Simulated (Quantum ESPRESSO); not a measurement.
# ZnSe (Stilleite): converging a phonon run, part 2 of 2

Aim: how the phonons of ZnSe (Stilleite) move with one setting, and at what cost.

Quantum ESPRESSO 7.5; DFT LDA, scalar-relativistic, plane waves, PseudoDojo norm-conserving pseudopotentials.

So far. Step 31 (The series together: k divisions): The optical modes lie up to 0.1 cm⁻¹ from the reference run of the series, and 0.01 cm⁻¹ in the run next to it. These are the frequencies of ph.x before the sum rule. Step 37 (Zone-centre response, ecutrho 688 Ry): The highest optical mode without the LO-TO term lies at 219.3 cm⁻¹. The relaxed cell has a = 5.567 Å (conventional setting).

### 38. Ground state, ecutrho 860 Ry

scf.in

```
&control
   calculation = 'scf'
   prefix = 'x'
   outdir = './tmp'
   pseudo_dir = './pseudo'
   tprnfor = .true.
   tstress = .true.
/
&system
   ibrav = 0
   nat = 2
   ntyp = 2
   ecutwfc = 86.0
   ecutrho = 860.0
   occupations = 'fixed'
   nbnd = 20
/
&electrons
   conv_thr = 1.0d-12
   mixing_beta = 0.7
   electron_maxstep = 100
/
ATOMIC_SPECIES
 Zn     65.3800  Zn.upf
 Se     78.9710  Se.upf
CELL_PARAMETERS angstrom
    -2.783292649    0.000000000    2.783292649
     0.000000000    2.783292649    2.783292649
    -2.783292649    2.783292649    0.000000000
ATOMIC_POSITIONS crystal
 Zn     0.000000000   0.000000000   0.000000000
 Se     0.250000000   0.250000000   0.250000000
K_POINTS automatic
 8 8 8 0 0 0
```

Command:

```bash
$ OMP_NUM_THREADS=1 mpirun -n 4 pw.x -nk 4 -in scf.in > scf.out
```

The job ended after 15 s (4 MPI ranks of Arm Neoverse V1, shared host; 60 s of CPU time).

### 39. Zone-centre response, ecutrho 860 Ry

It starts from a fresh copy of the ground state of step 38.

ph.in

```
phonons
&inputph
   prefix = 'x'
   outdir = './tmp'
   fildyn = 's.dyn'
   tr2_ph = 1.0d-18
   epsil = .true.
/
0.000000000000 0.000000000000 0.000000000000
```

Command:

```bash
$ OMP_NUM_THREADS=1 mpirun -n 4 ph.x -nk 4 -in ph.in > ph.out
```

It took 7.8 min on 4 MPI ranks; 31 min of CPU time.

The highest optical mode without the LO-TO term lies at 219.3 cm⁻¹, +0.0 from the run before.

### 40. Self-consistent run for the response, ecutrho 1032 Ry

Edit scf.in of step 38 so:

```diff
@@ -13,3 +13,3 @@
    ecutwfc = 86.0
-   ecutrho = 860.0
+   ecutrho = 1032.0
    occupations = 'fixed'
```

Command:

```bash
$ OMP_NUM_THREADS=1 mpirun -n 4 pw.x -nk 4 -in scf.in > scf.out
```

It took 16 s on 4 MPI ranks.

### 41. Zone-centre response, ecutrho 1032 Ry

It starts from a fresh copy of the ground state of step 40.

ph.in is that of step 39.

Command:

```bash
$ OMP_NUM_THREADS=1 mpirun -n 4 ph.x -nk 4 -in ph.in > ph.out
```

Elapsed: 7.8 min, on 4 MPI ranks.

The highest optical mode without the LO-TO term lies at 219.3 cm⁻¹, +0.0 from the run before.

### 42. The series together: ecutrho/ecutwfc

No sum rule. Series, by row:

| ecutrho/ecutwfc | mode 1 (cm⁻¹) | mode 2 (cm⁻¹) | mode 3 (cm⁻¹) | mode 4 (cm⁻¹) | mode 5 (cm⁻¹) | mode 6 (cm⁻¹) | mean ε∞ | pressure (GPa) | CPU time (s) |
| --- | --- | --- | --- | --- | --- | --- | --- | --- | --- |
| 8 | -1.89 | -1.89 | -1.89 | 219.3 | 219.3 | 219.3 | 8.348 | 0 | 1860 |
| 10 | -1.88 | -1.88 | -1.88 | 219.3 | 219.3 | 219.3 | 8.348 | 0 | 1938 |
| 12 | 2.89 | 2.89 | 2.89 | 219.3 | 219.3 | 219.3 | 8.348 | 0 | 1939 |

Shifts of the modes along the series. The frequency less that of the tightest run, optical mode 1 by ecutrho/ecutwfc:

| ecutrho/ecutwfc | frequency less that of the tightest run, optical mode 1 (cm⁻¹) |
| --- | --- |
| 8.00 | -0.04 |
| 10.00 | -0.04 |
| 12.00 | 0 |

The optical modes lie up to 0.0 cm⁻¹ from the reference run of the series, and 0.04 cm⁻¹ in the run next to it. These are the frequencies of ph.x before the sum rule.

### 43. Ground state, conv_thr 0.0001 Ry

Edit scf.in of step 40 so:

```diff
@@ -13,3 +13,2 @@
    ecutwfc = 86.0
-   ecutrho = 1032.0
    occupations = 'fixed'
@@ -18,3 +17,3 @@
 &electrons
-   conv_thr = 1.0d-12
+   conv_thr = 1.0d-04
    mixing_beta = 0.7
```

Command:

```bash
$ OMP_NUM_THREADS=1 mpirun -n 4 pw.x -nk 4 -in scf.in > scf.out
```

The job ended after 7.2 s (4 MPI ranks; 29 s of CPU time).

### 44. Zone-centre response, conv_thr 0.0001 Ry

A loose ground state leaves noise in the wavefunctions that the response inherits.

It starts from a fresh copy of the ground state of step 43.

ph.in is that of step 41.

Command:

```bash
$ OMP_NUM_THREADS=1 mpirun -n 4 ph.x -nk 4 -in ph.in > ph.out
```

Elapsed: 3.7 min, on 4 MPI ranks.

The run was cut off at its time limit.

### 45. Ground state, conv_thr 1e-06 Ry

Edit scf.in of step 43 so:

```diff
@@ -17,3 +17,3 @@
 &electrons
-   conv_thr = 1.0d-04
+   conv_thr = 1.0d-06
    mixing_beta = 0.7
```

Command:

```bash
$ OMP_NUM_THREADS=1 mpirun -n 4 pw.x -nk 4 -in scf.in > scf.out
```

It took 9.4 s on 4 MPI ranks.

### 46. Linear response at Γ, conv_thr 1e-06 Ry

It starts from a fresh copy of the ground state of step 45.

ph.in is that of step 44.

Command:

```bash
$ OMP_NUM_THREADS=1 mpirun -n 4 ph.x -nk 4 -in ph.in > ph.out
```

The job ended after 4.2 min (4 MPI ranks).

The run was cut off at its time limit.

### 47. Self-consistent run for the response, conv_thr 1e-08 Ry

Edit scf.in of step 45 so:

```diff
@@ -17,3 +17,3 @@
 &electrons
-   conv_thr = 1.0d-06
+   conv_thr = 1.0d-08
    mixing_beta = 0.7
```

Command:

```bash
$ OMP_NUM_THREADS=1 mpirun -n 4 pw.x -nk 4 -in scf.in > scf.out
```

The job ended after 12 s (4 MPI ranks).

### 48. Linear response at Γ, conv_thr 1e-08 Ry

It starts from a fresh copy of the ground state of step 47.

ph.in is that of step 46.

Command:

```bash
$ OMP_NUM_THREADS=1 mpirun -n 4 ph.x -nk 4 -in ph.in > ph.out
```

Run time: 4.9 min. Hardware: 4 MPI ranks.

The run was cut off at its time limit.

### 49. Ground state, conv_thr 1e-10 Ry

Edit scf.in of step 47 so:

```diff
@@ -17,3 +17,3 @@
 &electrons
-   conv_thr = 1.0d-08
+   conv_thr = 1.0d-10
    mixing_beta = 0.7
```

Command:

```bash
$ OMP_NUM_THREADS=1 mpirun -n 4 pw.x -nk 4 -in scf.in > scf.out
```

It took 12 s on 4 MPI ranks; 47 s of CPU time.

### 50. Zone-centre response, conv_thr 1e-10 Ry

It starts from a fresh copy of the ground state of step 49.

ph.in is that of step 48.

Command:

```bash
$ OMP_NUM_THREADS=1 mpirun -n 4 ph.x -nk 4 -in ph.in > ph.out
```

Run time: 6.1 min. Hardware: 4 MPI ranks.

The run was cut off at its time limit.

### 51. Ground state, conv_thr 1e-12 Ry

Edit scf.in of step 49 so:

```diff
@@ -17,3 +17,3 @@
 &electrons
-   conv_thr = 1.0d-10
+   conv_thr = 1.0d-12
    mixing_beta = 0.7
```

Command:

```bash
$ OMP_NUM_THREADS=1 mpirun -n 4 pw.x -nk 4 -in scf.in > scf.out
```

The job ended after 15 s (4 MPI ranks).

### 52. Zone-centre response, conv_thr 1e-12 Ry

It starts from a fresh copy of the ground state of step 51.

ph.in is that of step 50.

Command:

```bash
$ OMP_NUM_THREADS=1 mpirun -n 4 ph.x -nk 4 -in ph.in > ph.out
```

Wall time 7.7 min (4 MPI ranks).

The highest optical mode without the LO-TO term lies at 219.3 cm⁻¹; 26 response iterations.

### 53. Linear response at Γ, tr2_ph 1e-08

tr2_ph bounds the squared change of the induced potential; errors in the frequencies go with its root.

It starts from a fresh copy of the ground state of step 51.

Edit ph.in of step 52 so:

```diff
@@ -5,3 +5,3 @@
    fildyn = 's.dyn'
-   tr2_ph = 1.0d-18
+   tr2_ph = 1.0d-08
    epsil = .true.
```

Wall time 72 s (4 MPI ranks).

The run was cut off at its time limit.

### 54. Linear response at Γ, tr2_ph 1e-10

It starts from a fresh copy of the ground state of step 51.

Edit ph.in of step 53 so:

```diff
@@ -5,3 +5,3 @@
    fildyn = 's.dyn'
-   tr2_ph = 1.0d-08
+   tr2_ph = 1.0d-10
    epsil = .true.
```

It took 74 s on 4 MPI ranks.

The run was cut off at its time limit.

### 55. Zone-centre response, tr2_ph 1e-12

It starts from a fresh copy of the ground state of step 51.

Edit ph.in of step 54 so:

```diff
@@ -5,3 +5,3 @@
    fildyn = 's.dyn'
-   tr2_ph = 1.0d-10
+   tr2_ph = 1.0d-12
    epsil = .true.
```

Elapsed: 77 s, on 4 MPI ranks.

The run was cut off at its time limit.

### 56. Zone-centre response, tr2_ph 1e-14

It starts from a fresh copy of the ground state of step 51.

Edit ph.in of step 55 so:

```diff
@@ -5,3 +5,3 @@
    fildyn = 's.dyn'
-   tr2_ph = 1.0d-12
+   tr2_ph = 1.0d-14
    epsil = .true.
```

Wall time 81 s (4 MPI ranks).

The run was cut off at its time limit.

### 57. Zone-centre response, tr2_ph 1e-16

It starts from a fresh copy of the ground state of step 51.

Edit ph.in of step 56 so:

```diff
@@ -5,3 +5,3 @@
    fildyn = 's.dyn'
-   tr2_ph = 1.0d-14
+   tr2_ph = 1.0d-16
    epsil = .true.
```

Run time: 87 s. Hardware: 4 MPI ranks.

The run was cut off at its time limit.

### 58. Zone-centre response, tr2_ph 1e-18

It starts from a fresh copy of the ground state of step 51.

Edit ph.in of step 57 so:

```diff
@@ -5,3 +5,3 @@
    fildyn = 's.dyn'
-   tr2_ph = 1.0d-16
+   tr2_ph = 1.0d-18
    epsil = .true.
```

The job ended after 96 s (4 MPI ranks).

The run was cut off at its time limit.

### 59. Zone-centre response, tr2_ph 1e-20

It starts from a fresh copy of the ground state of step 51.

Edit ph.in of step 58 so:

```diff
@@ -5,3 +5,3 @@
    fildyn = 's.dyn'
-   tr2_ph = 1.0d-18
+   tr2_ph = 1.0d-20
    epsil = .true.
```

The job ended after 1.9 min (4 MPI ranks).

The run was cut off at its time limit.

### 60. Results

| Property | Result |
| --- | --- |
| space group after relaxation | F-43m |
| volume per atom | 21.6 Å³ |
| gap on the k-mesh | 1.25 eV |
| highest optical zone-centre mode (no LO-TO term) | 219.3 cm⁻¹ |
| highest mode moved by the LO-TO term (probably not converged in the k mesh) | 251.9 cm⁻¹ |
| mean high-frequency dielectric constant (probably not converged in the k mesh) | 8.35 |
| largest Born charge in size (third of the trace) (probably not converged in the k mesh) | 2.03 e |
| mean static dielectric constant (probably not converged in the k mesh) | 11.0 |
| imaginary optical modes at the zone centre (no q mesh in this session) | none |
| shift between the two tightest values of ecutwfc | 0.030 cm⁻¹ |
| shift between the two tightest values of k divisions | 0.0100 cm⁻¹ |
| shift between the two tightest values of ecutrho/ecutwfc | 0.040 cm⁻¹ |

What this shows: The step to the tightest ecutrho/ecutwfc moves no mode (acoustic ones at Γ apart) by more than 0.05 cm⁻¹, and from ecutrho/ecutwfc 8 on these modes hold within 1 cm⁻¹ of the tightest run. Over the series in ecutrho/ecutwfc the highest listed mode runs from 219.3 to 219.3 cm⁻¹. The step to the tightest k divisions moves no mode (acoustic ones at Γ apart) by more than 0.05 cm⁻¹, and from k divisions 2 on these modes hold within 1 cm⁻¹ of the tightest run. Over the series in k divisions the highest listed mode runs from 219.2 to 219.3 cm⁻¹ and the CPU time spans a factor of 16. The step to the tightest ecutwfc moves no mode (acoustic ones at Γ apart) by more than 0.05 cm⁻¹, and from ecutwfc 86 Ry on these modes hold within 1 cm⁻¹ of the tightest run. Over the series in ecutwfc the highest listed mode runs from 180.8 to 379.5 cm⁻¹ and the CPU time spans a factor of 7.7. At the LDA level the optical modes of ZnSe (Stilleite) at the zone centre (no LO-TO term) lie at 219 cm⁻¹. Along the directions run, the highest mode that the macroscopic field moves lies at 252 cm⁻¹. Lattice motion raises the mean dielectric constant from 8.348 to 11.01. The Born charges miss their sum rule by 0.051 e, a sign that the k mesh or the cutoff is short for the field response. ε∞, the Born charges and what follows from them are probably not converged in the k mesh. The Lyddane-Sachs-Teller relation holds: (ωLO/ωTO)² is 1.32 and ε₀/ε∞ is 1.32. These are harmonic frequencies at zero temperature: anharmonic shifts and linewidths and thermal expansion are left out.

Comparison with the measured values:

```
             quantity  measured  LDA PseudoDojo norm-conserving, Quantum ESPRESSO
Raman mode, TO (cm⁻¹)       207                                      219 (+5.9 %)
```

Measured values from arxiv:2008.07187 (2020).

How well it matches: The Raman mode is off by +5.9 %: fair agreement. The grades are ours: good and fair within 3 and 7 % for the Raman mode. Zero-point motion and thermal expansion are not in the computed Raman mode. Limits of convergence are named above.

[Host names and launcher messages were left out of these logs when they were recorded.]

[Logs are printed without paths, hosts, clocks, repeated set-up lines and the standing remarks that a program may print on its own settings, such as how far it seeks lower states.]

[Hosts, paths, dates, database ids (printed as entryN), source tags and the programs' standing remarks are cut or masked in the printed files.]
